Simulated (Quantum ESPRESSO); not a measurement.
# MnSb: orders under volume

Wanted: the trend of the moments of MnSb with volume.

Program: Quantum ESPRESSO 7.5. Level of theory: PBE; plane waves with GBRV 1.5 PBE potentials, no spin-orbit coupling. Results are calculated unless marked as measured.

The database entry behind the starting cell differs from later determinations by our own check (a about 0.5 % long), so it need not match the best structure at ambient conditions.

**1. The structure**

The structure is hexagonal, space group P6_3/mmc (No. 194). Conventional cell: a = 4.150 Å, b = 4.150 Å, c = 5.780 Å, α = 90.00°, β = 90.00°, γ = 120.00°. Nearest to Mn lie 6 Sb at 2.80 Å and 2 Mn at 2.89 Å. Sb has 6 Mn at 2.80 Å nearest. Farther neighbours are not listed.

The cell comes from the Crystallography Open Database.

**2. Volume 0.92, ferro ++**

All lengths scale alike; the factor is that of the volume. Atoms keep their fractional places. Seeded atoms are those given a starting moment.

pw.in

```
&CONTROL
  calculation = 'scf'
  prefix = 'pwscf'
  outdir = './tmp'
  pseudo_dir = './pseudo'
  disk_io = 'nowf'
  tprnfor = .true.
  tstress = .true.
/
&SYSTEM
  ibrav = 0
  celldm(1) = 8
  nat = 4
  ntyp = 2
  ecutwfc = 40
  ecutrho = 280
  nbnd = 43
  occupations = 'smearing'
  smearing = 'fd'
  degauss = 0.00367493
  nspin = 2
  starting_magnetization(1) = 0.2333
  starting_magnetization(2) = 0
/
&ELECTRONS
  conv_thr = 8d-09
  electron_maxstep = 150
  mixing_beta = 0.3
/
ATOMIC_SPECIES
Mn     54.9380 mn_pbe_v1.5.uspp.F.UPF
Sb    121.7600 sb_pbe_v1.4.uspp.F.UPF
CELL_PARAMETERS alat
   0.9534243788396    0.0000000000000    0.0000000000000
  -0.4767121894186    0.8256897326619    0.0000000000000
   0.0000000000000    0.0000000000000    1.3279019059483
ATOMIC_POSITIONS crystal
Mn      0.0000000000    0.0000000000    0.0000000000
Mn      0.0000000000    0.0000000000    0.5000000000
Sb      0.3333333333    0.6666666667    0.2500000000
Sb      0.6666666667    0.3333333333    0.7500000000
K_POINTS automatic
8 8 8 0 0 0
```

Launch:

```console
$ OMP_NUM_THREADS=1 mpirun -n 2 pw.x -nk 2 -in pw.in > pw.out
```

Log:

```text
Program PWSCF v.7.5 starts

     Message from routine setup:
     using ibrav=0 with symmetry is DISCOURAGED, use correct ibrav instead

     K-points division:     npool     =       2
     Subspace diagonalization in iterative solution of the eigenvalue problem:

     bravais-lattice index     =            0
     lattice parameter (alat)  =       8.0000  a.u.
     unit-cell volume          =     535.2283 (a.u.)^3
     number of atoms/cell      =            4
     number of atomic types    =            2
     number of electrons       =        60.00
     number of Kohn-Sham states=           43
     kinetic-energy cutoff     =      40.0000  Ry
     charge density cutoff     =     280.0000  Ry
     scf convergence threshold =      8.0E-09
     mixing beta               =       0.3000
     number of iterations used =            8  plain     mixing
     Exchange-correlation=  SLA  PW   PBX  PBC
                           (   1   4   3   4   0   0   0)

     celldm(1)=   8.000000  celldm(2)=   0.000000  celldm(3)=   0.000000
     celldm(4)=   0.000000  celldm(5)=   0.000000  celldm(6)=   0.000000

     crystal axes: (cart. coord. in units of alat)
               a(1) = (   0.953424   0.000000   0.000000 )
               a(2) = (  -0.476712   0.825690   0.000000 )
               a(3) = (   0.000000   0.000000   1.327902 )

     reciprocal axes: (cart. coord. in units 2 pi/alat)
               b(1) = (  1.048851  0.605554 -0.000000 )
               b(2) = (  0.000000  1.211109  0.000000 )
               b(3) = (  0.000000 -0.000000  0.753068 )

     PseudoPot. # 1 for Mn read from file:
     mn_pbe_v1.5.uspp.F.UPF
     Pseudo is Ultrasoft + core correction, Zval = 15.0

     PseudoPot. # 2 for Sb read from file:
     sb_pbe_v1.4.uspp.F.UPF
     Pseudo is Ultrasoft + core correction, Zval = 15.0

     atomic species   valence    mass     pseudopotential
     Mn               15.00    54.93800     Mn( 1.00)
     Sb               15.00   121.76000     Sb( 1.00)

     Starting magnetic structure
     atomic species   magnetization
     Mn              0.233
     Sb              0.000

     24 Sym. Ops., with inversion, found (12 have fractional translation)

   Cartesian axes

     site n.     atom                  positions (alat units)
         1        Mn     tau(   1) = (   0.0000000   0.0000000   0.0000000  )
         2        Mn     tau(   2) = (   0.0000000   0.0000000   0.6639510  )
         3        Sb     tau(   3) = (  -0.0000000   0.5504598   0.3319755  )
         4        Sb     tau(   4) = (   0.4767122   0.2752299   0.9959264  )

     number of k points=    50  Fermi-Dirac smearing, width (Ry)=  0.0037
                       cart. coord. in units 2pi/alat
        k(    1) = (   0.0000000   0.0000000   0.0000000), wk =   0.0019531
        k(    2) = (   0.0000000   0.0000000   0.0941335), wk =   0.0039062
        k(    3) = (   0.0000000   0.0000000   0.1882669), wk =   0.0039062
        k(    4) = (   0.0000000   0.0000000   0.2824004), wk =   0.0039062
        k(    5) = (   0.0000000   0.0000000  -0.3765338), wk =   0.0019531
        [... 45 further k-points ...]

     Dense  grid:    42303 G-vectors     FFT dimensions: (  45,  45,  60)

     Smooth grid:    18331 G-vectors     FFT dimensions: (  32,  32,  48)

     Check: negative core charge=   -0.000030
     Generating pointlists ...
     new r_m :   0.2652 (alat units)  2.1213 (a.u.) for type    1
     new r_m :   0.2652 (alat units)  2.1213 (a.u.) for type    2

     Initial potential from superposition of free atoms

     starting charge      56.9998, renormalised to      60.0000
     Starting wfcs are   44 randomized atomic wfcs

     Self-consistent Calculation

     iteration #  1     ecut=    40.00 Ry     beta= 0.30
     Davidson diagonalization with overlap
     ethr =  1.00E-02,  avg # of iterations =  5.9

     total energy              =    -789.73981156 Ry
     estimated scf accuracy    <      10.19821595 Ry

     total magnetization       =     4.18 Bohr mag/cell
     absolute magnetization    =     4.49 Bohr mag/cell

     iteration #  2     ecut=    40.00 Ry     beta= 0.30
     Davidson diagonalization with overlap
     ethr =  1.00E-02,  avg # of iterations =  3.1

     total energy              =    -790.70970828 Ry
     estimated scf accuracy    <      11.84365236 Ry

     total magnetization       =     2.42 Bohr mag/cell
     absolute magnetization    =     3.06 Bohr mag/cell

     [... further iterations left out ...]

     iteration # 12     ecut=    40.00 Ry     beta= 0.30
     Davidson diagonalization with overlap
     ethr =  1.91E-09,  avg # of iterations =  2.4

     total energy              =    -792.32457613 Ry
     estimated scf accuracy    <       0.00000002 Ry

     total magnetization       =     6.25 Bohr mag/cell
     absolute magnetization    =     7.05 Bohr mag/cell

     iteration # 13     ecut=    40.00 Ry     beta= 0.30
     Davidson diagonalization with overlap
     ethr =  3.55E-11,  avg # of iterations =  2.9

     Magnetic moment per site  (integrated on atomic sphere of radius R)
     atom   1 (R=0.265)  charge= 13.6863  magn=  3.1835
     atom   2 (R=0.265)  charge= 13.6863  magn=  3.1835
     atom   3 (R=0.265)  charge= 12.3245  magn= -0.1094
     atom   4 (R=0.265)  charge= 12.3245  magn= -0.1094

     End of self-consistent calculation

     Number of k-points >= 100: set verbosity='high' to print the bands.

     the Fermi energy is    13.5567 ev

!    total energy              =    -792.32457620 Ry
     estimated scf accuracy    <          4.8E-09 Ry
     smearing contrib. (-TS)   =      -0.00158412 Ry
     internal energy E=F+TS    =    -792.32299208 Ry

     The total energy is F=E-TS. E is the sum of the following terms:
     one-electron contribution =    -377.41916375 Ry
     hartree contribution      =     221.09631007 Ry
     xc contribution           =    -141.60727835 Ry
     ewald contribution        =    -494.39286005 Ry

     total magnetization       =     6.25 Bohr mag/cell
     absolute magnetization    =     7.05 Bohr mag/cell

     convergence has been achieved in  13 iterations

     Forces acting on atoms (cartesian axes, Ry/au):

     atom    1 type  1   force =     0.00000000    0.00000000   -0.00000000
     atom    2 type  1   force =    -0.00000000   -0.00000000    0.00000000
     atom    3 type  2   force =    -0.00000000    0.00000000    0.00000000
     atom    4 type  2   force =     0.00000000    0.00000000    0.00000000

     Total force =     0.000000     Total SCF correction =     0.000000

     Computing stress (Cartesian axis) and pressure

          total   stress  (Ry/bohr**3)                   (kbar)     P=       18.77
   0.00015817  -0.00000000   0.00000000           23.27       -0.00        0.00
  -0.00000000   0.00015817   0.00000000           -0.00       23.27        0.00
   0.00000000   0.00000000   0.00006645            0.00        0.00        9.78

=------------------------------------------------------------------------------=
   JOB DONE.
=------------------------------------------------------------------------------=
```

Wall time 46 s (2 MPI ranks of AMD EPYC 9R45, shared host); peak memory 0.39 GiB.

Spin moment in the atom's sphere by atom:

| atom | spin moment in the atom's sphere (μB) |
| --- | --- |
| Mn1 | 3.18 |
| Mn2 | 3.18 |
| Sb3 | -0.11 |
| Sb4 | -0.11 |

Read from the output:

```
smearing term TS       : 0.02155 eV
pressure               : 1.877 GPa
magnetization          : 6.251 μB
absolute magnetization : 7.052 μB
final state            : ferromagnetic
```

**3. Volume 0.92, antiferro +-**

pw.in: that of step 2 with these lines changed.

```diff
@@ -13,6 +13,6 @@
   nat = 4
-  ntyp = 2
+  ntyp = 3
   ecutwfc = 40
   ecutrho = 280
-  nbnd = 43
+  nbnd = 39
   occupations = 'smearing'
@@ -22,3 +22,4 @@
   starting_magnetization(1) = 0.2333
-  starting_magnetization(2) = 0
+  starting_magnetization(2) = -0.2333
+  starting_magnetization(3) = 0
 /
@@ -30,3 +31,4 @@
 ATOMIC_SPECIES
-Mn     54.9380 mn_pbe_v1.5.uspp.F.UPF
+Mn1    54.9380 mn_pbe_v1.5.uspp.F.UPF
+Mn2    54.9380 mn_pbe_v1.5.uspp.F.UPF
 Sb    121.7600 sb_pbe_v1.4.uspp.F.UPF
@@ -37,4 +39,4 @@
 ATOMIC_POSITIONS crystal
-Mn      0.0000000000    0.0000000000    0.0000000000
-Mn      0.0000000000    0.0000000000    0.5000000000
+Mn1     0.0000000000    0.0000000000    0.0000000000
+Mn2     0.0000000000    0.0000000000    0.5000000000
 Sb      0.3333333333    0.6666666667    0.2500000000
```

Log:

```text
     [... lines left out ...]
Program PWSCF v.7.5 starts
     [... lines left out ...]
     number of atoms/cell      =            4
     [... lines left out ...]
     number of electrons       =        60.00
     number of Kohn-Sham states=           39
     kinetic-energy cutoff     =      40.0000  Ry
     charge density cutoff     =     280.0000  Ry
     scf convergence threshold =      8.0E-09
     [... lines left out ...]
     12 Sym. Ops., with inversion, found
     [... lines left out ...]
     number of k points=    65  Fermi-Dirac smearing, width (Ry)=  0.0037
     [... lines left out ...]
     iteration # 15     ecut=    40.00 Ry     beta= 0.30
     [... lines left out ...]
     Magnetic moment per site  (integrated on atomic sphere of radius R)
     atom   1 (R=0.265)  charge= 13.6900  magn=  3.1013
     atom   2 (R=0.265)  charge= 13.6900  magn= -3.1012
     atom   3 (R=0.265)  charge= 12.3202  magn=  0.0000
     atom   4 (R=0.265)  charge= 12.3202  magn=  0.0000
     [... lines left out ...]
     the Fermi energy is    13.4715 ev
!    total energy              =    -792.30905966 Ry
     estimated scf accuracy    <          6.7E-09 Ry
     smearing contrib. (-TS)   =      -0.00253847 Ry
     [... lines left out ...]
     total magnetization       =     0.00 Bohr mag/cell
     absolute magnetization    =     6.76 Bohr mag/cell
     convergence has been achieved in  15 iterations
     [... lines left out ...]
     Total force =     0.000031     Total SCF correction =     0.000070
     [... lines left out ...]
          total   stress  (Ry/bohr**3)                   (kbar)     P=       14.75
     [... lines left out ...]
```

Run time: 59 s. Hardware: 2 MPI ranks; peak memory 0.48 GiB.

Spin moment in the atom's sphere by atom:

| atom | spin moment in the atom's sphere (μB) |
| --- | --- |
| Mn1 | 3.10 |
| Mn2 | -3.10 |
| Sb3 | 0.00 |
| Sb4 | 0.00 |

Read from the output:

```
smearing term TS       : 0.03454 eV
pressure               : 1.475 GPa
magnetization          : 0 μB
absolute magnetization : 6.761 μB
final state            : antiferromagnetic
```

**4. Volume 0.92, no spin polarisation**

pw.in: that of step 3 with these lines changed.

```diff
@@ -13,3 +13,3 @@
   nat = 4
-  ntyp = 3
+  ntyp = 2
   ecutwfc = 40
@@ -20,6 +20,2 @@
   degauss = 0.00367493
-  nspin = 2
-  starting_magnetization(1) = 0.2333
-  starting_magnetization(2) = -0.2333
-  starting_magnetization(3) = 0
 /
@@ -31,4 +27,3 @@
 ATOMIC_SPECIES
-Mn1    54.9380 mn_pbe_v1.5.uspp.F.UPF
-Mn2    54.9380 mn_pbe_v1.5.uspp.F.UPF
+Mn     54.9380 mn_pbe_v1.5.uspp.F.UPF
 Sb    121.7600 sb_pbe_v1.4.uspp.F.UPF
@@ -39,4 +34,4 @@
 ATOMIC_POSITIONS crystal
-Mn1     0.0000000000    0.0000000000    0.0000000000
-Mn2     0.0000000000    0.0000000000    0.5000000000
+Mn      0.0000000000    0.0000000000    0.0000000000
+Mn      0.0000000000    0.0000000000    0.5000000000
 Sb      0.3333333333    0.6666666667    0.2500000000
```

Log:

```text
     [... lines left out ...]
Program PWSCF v.7.5 starts
     [... lines left out ...]
     number of atoms/cell      =            4
     [... lines left out ...]
     number of electrons       =        60.00
     number of Kohn-Sham states=           39
     kinetic-energy cutoff     =      40.0000  Ry
     charge density cutoff     =     280.0000  Ry
     scf convergence threshold =      8.0E-09
     [... lines left out ...]
     24 Sym. Ops., with inversion, found (12 have fractional translation)
     [... lines left out ...]
     number of k points=    50  Fermi-Dirac smearing, width (Ry)=  0.0037
     [... lines left out ...]
     iteration # 12     ecut=    40.00 Ry     beta= 0.30
     [... lines left out ...]
     the Fermi energy is    12.9994 ev
!    total energy              =    -792.21456608 Ry
     estimated scf accuracy    <          1.9E-09 Ry
     smearing contrib. (-TS)   =      -0.00591009 Ry
     [... lines left out ...]
     convergence has been achieved in  12 iterations
     [... lines left out ...]
     Total force =     0.000000     Total SCF correction =     0.000000
     [... lines left out ...]
          total   stress  (Ry/bohr**3)                   (kbar)     P=     -112.11
     [... lines left out ...]
```

It took 22 s on 2 MPI ranks; peak memory 0.24 GiB; 43 s of CPU time.

This step gave:

```yaml
smearing_term_ts: 0.08041 eV
pressure: -11.21 GPa
final_state: non-magnetic (no spin polarisation)
```

**5. Volume 1.08, ferro ++**

pw.in: that of step 4 with these lines changed.

```diff
@@ -16,3 +16,3 @@
   ecutrho = 280
-  nbnd = 39
+  nbnd = 43
   occupations = 'smearing'
@@ -20,2 +20,5 @@
   degauss = 0.00367493
+  nspin = 2
+  starting_magnetization(1) = 0.2333
+  starting_magnetization(2) = 0
 /
@@ -30,5 +33,5 @@
 CELL_PARAMETERS alat
-   0.9534243788396    0.0000000000000    0.0000000000000
-  -0.4767121894186    0.8256897326619    0.0000000000000
-   0.0000000000000    0.0000000000000    1.3279019059483
+   1.0057689606366    0.0000000000000    0.0000000000000
+  -0.5028844803183    0.8710214702481    0.0000000000000
+   0.0000000000000    0.0000000000000    1.4008059258992
 ATOMIC_POSITIONS crystal
```

Log:

```text
     [... lines left out ...]
Program PWSCF v.7.5 starts
     [... lines left out ...]
     number of atoms/cell      =            4
     [... lines left out ...]
     number of electrons       =        60.00
     number of Kohn-Sham states=           43
     kinetic-energy cutoff     =      40.0000  Ry
     charge density cutoff     =     280.0000  Ry
     scf convergence threshold =      8.0E-09
     [... lines left out ...]
     24 Sym. Ops., with inversion, found (12 have fractional translation)
     [... lines left out ...]
     number of k points=    50  Fermi-Dirac smearing, width (Ry)=  0.0037
     [... lines left out ...]
     iteration # 13     ecut=    40.00 Ry     beta= 0.30
     [... lines left out ...]
     Magnetic moment per site  (integrated on atomic sphere of radius R)
     atom   1 (R=0.280)  charge= 13.7400  magn=  3.6923
     atom   2 (R=0.280)  charge= 13.7400  magn=  3.6923
     atom   3 (R=0.280)  charge= 12.6255  magn= -0.1470
     atom   4 (R=0.280)  charge= 12.6255  magn= -0.1470
     [... lines left out ...]
     the Fermi energy is    10.9525 ev
!    total energy              =    -792.30852144 Ry
     estimated scf accuracy    <          6.7E-09 Ry
     smearing contrib. (-TS)   =      -0.00141053 Ry
     [... lines left out ...]
     total magnetization       =     7.16 Bohr mag/cell
     absolute magnetization    =     8.15 Bohr mag/cell
     convergence has been achieved in  13 iterations
     [... lines left out ...]
     Total force =     0.000000     Total SCF correction =     0.000000
     [... lines left out ...]
          total   stress  (Ry/bohr**3)                   (kbar)     P=      -59.43
     [... lines left out ...]
```

It took 48 s on 2 MPI ranks; peak memory 0.38 GiB.

This step gave:

| Item | Value |
| --- | --- |
| smearing term TS | 0.01919 eV |
| pressure | -5.943 GPa |
| magnetization | 7.157 μB |
| absolute magnetization | 8.149 μB |
| final state | ferromagnetic |
| largest moment | 3.692 μB |

**6. An input with a fault**

As a test, an input with a fault in it is run.

pw.in: that of step 5 with these lines changed.

```diff
@@ -11,3 +11,2 @@
   ibrav = 0
-  celldm(1) = 8
   nat = 4
@@ -26,3 +25,3 @@
   conv_thr = 8d-09
-  electron_maxstep = 150
+  electron_maxstep = 100
   mixing_beta = 0.3
@@ -32,6 +31,6 @@
 Sb    121.7600 sb_pbe_v1.4.uspp.F.UPF
-CELL_PARAMETERS alat
-   1.0057689606366    0.0000000000000    0.0000000000000
-  -0.5028844803183    0.8710214702481    0.0000000000000
-   0.0000000000000    0.0000000000000    1.4008059258992
+CELL_PARAMETERS angstrom
+   4.1500000000    0.0000000000    0.0000000000
+  -2.0750000000    3.5940054257    0.0000000000
+   0.0000000000    0.0000000000    5.7800000000
 ATOMIC_POSITIONS crystal
@@ -43 +42,3 @@
 8 8 8 0 0 0
+HUBBARD {ortho-atomic}
+U Mn-6f 5.0
```

Log:

```text
     [... lines left out ...]
Program PWSCF v.7.5 starts
     [... lines left out ...]
     Error in routine determine_hubbard_occ (1):
     Mismatch between the requested and available manifolds
 %%%%%%%%%%%%%%%%%%%%%%%%%%%%%%%%%%%%%%%%%%%%%%%%%%%%%%%%%%%%%%%%%%%%%%%%%%%%%%
     stopping ...
```

The job ended after 0.68 s (2 MPI ranks; peak memory 0.05 GiB).

The input was rejected at the start.

The program's message: “determine_hubbard_occ (1): Mismatch between the requested and available manifolds”

The fault put into the input: a U on a shell that the file lacks.

**7. All points**

The runs not shown differ from these in the moved quantity alone.

States, by row:

| volume | ferro ++ | antiferro +- | no spin polarisation |
| --- | --- | --- | --- |
| 0.92 | ferromagnetic | antiferromagnetic | non-magnetic |
| 0.96 | ferromagnetic | antiferromagnetic | non-magnetic |
| 1 | ferromagnetic | antiferromagnetic | non-magnetic |
| 1.04 | ferromagnetic | antiferromagnetic | non-magnetic |
| 1.08 | ferromagnetic | antiferromagnetic | non-magnetic |

Largest site moment against volume:

| volume (factor) | ferro ++ (μB) | antiferro +- (μB) |
| --- | --- | --- |
| 0.9200 | 3.18 | 3.10 |
| 0.9600 | 3.34 | 3.27 |
| 1.0000 | 3.46 | 3.41 |
| 1.0400 | 3.58 | 3.54 |
| 1.0800 | 3.69 | 3.65 |

Energy less that of the parallel start against volume; values in meV a seeded atom:

| volume (factor) | antiferro +- | no spin polarisation |
| --- | --- | --- |
| 0.9200 | 106 | 748 |
| 0.9600 | 111 | 891 |
| 1.0000 | 115 | 1034 |
| 1.0400 | 118 | 1174 |
| 1.0800 | 122 | 1311 |

The energy over the lowest by volume; values in meV an atom:

| volume (factor) | ferro ++ | antiferro +- | no spin polarisation |
| --- | --- | --- | --- |
| 0.9200 | 3.68 | 56.5 | 378 |
| 0.9600 | 0 | 55.4 | 446 |
| 1.0000 | 9.58 | 67.2 | 526 |
| 1.0400 | 29.9 | 89.2 | 617 |
| 1.0800 | 58.3 | 119 | 714 |

**8. What came out**

```yaml
moment_parallel_start: 3.18 to 3.69 μB
states_met_from_these_starts: antiferromagnetic and ferromagnetic
```

The moment of the parallel start goes from 3.18 μB at 0.92 to 3.69 μB at 1.08. The net moment of the cell goes from 6.25 to 7.16 μB. The radius of the spheres follows the nearest distance, so part of the change of the site moments is the spheres'. The largest moment of the start antiferro +- lies between 3.10 and 3.65 μB. The start antiferro +- lies over the parallel one at every finished point, by 106 to 122 meV a seeded atom.

[Logs and program files are shortened in this print: banners, set-up blocks, solver, clock and traceback lines can be left out without a mark of their own.]

[Logs are printed without paths, hosts, clocks, repeated set-up lines and the standing remarks that a program may print on its own settings, such as how far it seeks lower states.]

[Hosts, paths, dates, database ids (printed as entryN), source tags and the programs' standing remarks are cut or masked in the printed files.]

[Where a cell is said to come from a database of computed structures, the database is the Materials Project.]
